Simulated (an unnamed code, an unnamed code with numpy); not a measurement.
# Th3N4: doping and the phonons, part 3 of 3

Wanted: phonon shifts of Th3N4 against carrier density.

unnamed code; DFT PBEsol, scalar-relativistic, plane waves, PAW.

So far. Step 7 (Self-consistent run, charge 0 e/cell): At this level the gap is 1.41 eV on the k-mesh of the self-consistent run, which can miss the band edges.

### 11. Ground state, charge 0.28 e/cell

Contents of input.yaml:

```yaml
crystal:
  lattice:
    - [1.9374998731, 1.1186160733, 9.13]
    - [-1.9374998731, 1.1186160733, 9.13]
    - [0.0, -2.2372321466, 9.13]
  atoms:
    - { symbol: Th, position: [1.0, 0.0, 0.0] }
    - { symbol: Th, position: [0.2217405447, 0.2217405447, 0.2217405447] }
    - { symbol: Th, position: [0.7782594553, 0.7782594553, 0.7782594553] }
    - { symbol: "N", position: [0.3768617915, 0.3768617915, 0.3768617915] }
    - { symbol: "N", position: [0.6231382085, 0.6231382085, 0.6231382085] }
    - { symbol: "N", position: [0.1327483166, 0.1327483166, 0.1327483166] }
    - { symbol: "N", position: [0.8672516834, 0.8672516834, 0.8672516834] }
total_charge: 0.28
kpoints:
  mp_grid: { grid: [9, 9, 9] }
hamiltonian:
  xc: pbesol
scf:
  occupations: { method: fermi_dirac, width: 0.026 }
  n_extra_bands: 13
output:
  forces: true
  stress: true
  eigenvalues: true
  populations: true
```

Command:

```sh
> dft run input.yaml --threads 4 --pin off --max-ram 9216MiB --backend cpu --events-out ev --progress --plain --runs-dir out
```

Numbers of over 12 decimals in the logs are rounded to 6 here.

Output:

```text
[...]
Crystal: 7 atoms, lattice volume = 118.726 Å³
Basis set: ecut = 420 eV, 2335 PW (Γ), FFT grids on a1−a3, a2−a3, a3, exchange–correlation on 54×54×128 points (8 copies of the dense FFT grid, shifted against one another)
Bands: 41, of which v1, the nominal top of the filled ones, is band 28 counted from 1 (27 counted from 0)
Symmetry: 12 space group operations
[...]
k-point 84: bands = [... 24 lower, 11.8612, 12.4036, 12.6802, 12.9505, 15.6447, 15.9868, 16.2967, 16.3022, ... 9 higher]
--- Löwdin populations: 7 sites ---
  site symbol       q [e]
     0     Th     11.2077
     1     Th     11.2002
     2     Th     11.2002
     3      N      5.5897
     4      N      5.5897
     5      N      5.4028
     6      N      5.4028
  spilling = 0.002279 (of n_electrons = 55.720000)
[key lines of the parts left out:]
SCF converged after 8 iterations
Free energy (F): -40697.788041 eV
Fermi energy:    13.298592 eV
P = ⅓ Tr σ = -1.9811 GPa (-19.811 kbar)
```

It took 7.9 s on 4 threads of Arm Neoverse V2, shared host; peak memory 0.66 GiB; 30 s of CPU time.

### 12. Phonons, charge 0.28 e/cell

Changes to input.yaml since step 11:

```diff
@@ -22,5 +22,4 @@
 output:
-  forces: true
-  stress: true
   eigenvalues: true
-  populations: true
+phonons:
+  method: dfpt
```

Output:

```text
[...]
Crystal: 7 atoms, lattice volume = 118.726 Å³
Basis set: ecut = 420 eV, 2335 PW (Γ), exchange–correlation on 128×128×128 points (8 copies of the dense FFT grid, shifted against one another)
Bands: 41, of which v1, the nominal top of the filled ones, is band 28 counted from 1 (27 counted from 0)
Symmetry: 12 space group operations
k-points: 205 of 729 (irreducible under 2 space group operations, time reversal used)
[...]
k-point 2: bands = [... 24 lower, 12.1562, 12.2610, 12.7128, 12.8817, 15.3292, 15.8354, 16.4984, 16.5374, ... 9 higher]
  k-point 204: bands = [... 24 lower, 11.8612, 12.4037, 12.6802, 12.9505, 15.6447, 15.9868, 16.2967, 16.3022, ... 9 higher]
[...]
ASR residual: 8.957e-5 → 0.000e0 eV/Å²; symmetrization residual: 3.178e-5 eV/Å²
  ASR residual per site (eV/Å²): 1.68e-5 8.96e-5 8.96e-5 6.43e-6 6.43e-6 3.14e-5 3.14e-5
[...]
[key lines of the parts left out:]
SCF converged after 12 iterations
Free energy (F): -40697.788041 eV
Fermi energy:    13.298538 eV
```

Elapsed: 8.4 min, on 4 threads; peak memory 4.1 GiB; 33 min of CPU time.

### 13. The series

This step: DFT PBEsol, scalar-relativistic, plane waves, PAW (unnamed code with numpy post-processing).

At the cell of the ground state; adiabatic phonons, no LO-TO term. Series, by row:

```
cell charge x on a uniform background (positive: holes) (e/cell)  carriers (cm^-3)  pressure change (GPa)  gap between the band sets (eV)  Fermi level - valence top (eV)  largest force component (eV/Å)  highest Γ mode (cm⁻¹)  lowest optical Γ mode (cm⁻¹)  lowest mode off Γ (cm⁻¹)
                                                           -0.28           2.36e21                 -2.374                           1.438                           1.631                          0.3876                    484                          59.3                         -
                                                           -0.07           5.90e20                 -0.598                           1.416                           1.476                          0.1048                  512.9                          59.3                         -
                                                               0                 0                      0                           1.408                               -                         2.00e-4                  523.2                          59.3                         -
                                                            0.07           5.90e20                  0.487                           1.464                         -0.1262                          0.0967                    507                          59.1                         -
                                                            0.28           2.36e21                  2.017                           1.591                          -0.223                          0.3449                  477.4                          58.6                         -
```

Table of frequency by cell charge x on a uniform background (positive: holes):

```
cell charge x on a uniform background (positive: holes) (e/cell)  highest Γ mode (cm⁻¹)  lowest optical Γ mode (cm⁻¹)
                                                          -0.280                    484                          59.3
                                                          -0.070                    513                          59.3
                                                           0.000                    523                          59.3
                                                           0.070                    507                          59.1
                                                           0.280                    477                          58.6
```

### 14. Summary of results

| Quantity | Value |
| --- | --- |
| cell charge x on a uniform background (positive: holes) (e/cell), first and last | -0.28 and 0.28 |
| pressure change (GPa), first and last | -2.374 and 2.017 |
| gap between the band sets (eV), first and last | 1.438 and 1.591 |
| Fermi level - valence top (eV), first and last | 1.631 and -0.223 |
| largest force component (eV/Å), first and last | 0.3876 and 0.3449 |
| highest Γ mode (cm⁻¹), first and last | 484 and 477.4 |
| lowest optical Γ mode (cm⁻¹), first and last | 59.3 and 58.6 |

With electrons at 2.4e21 cm⁻³ the highest zone-centre frequency falls by 7.5 %. With holes at 2.4e21 cm⁻³ the highest zone-centre frequency falls by 8.8 %. The highest zone-centre frequency goes from 523 to 477 cm⁻¹ at the last point. Frequencies are ranked by size, not followed by pattern, so where modes cross a single mode can soften far more than these figures show. In the members of the series only the zone centre was solved for the phonons. The ions stay at the places of the neutral crystal. The added charge is neutralised by a uniform background, so no dopant atoms are present, and the pressure of such a cell depends on that convention. Spin–orbit coupling is left out, which can shift and split bands of the heavier elements.

[Launcher and loader lines and one remark on files are left out of these logs.]

[Logs are printed without paths, hosts, clocks, repeated set-up lines and the standing remarks that a program may print on its own settings, such as how far it seeks lower states.]

[Hosts, paths, dates, database ids (printed as entryN), source tags and the programs' standing remarks are cut or masked in the printed files.]
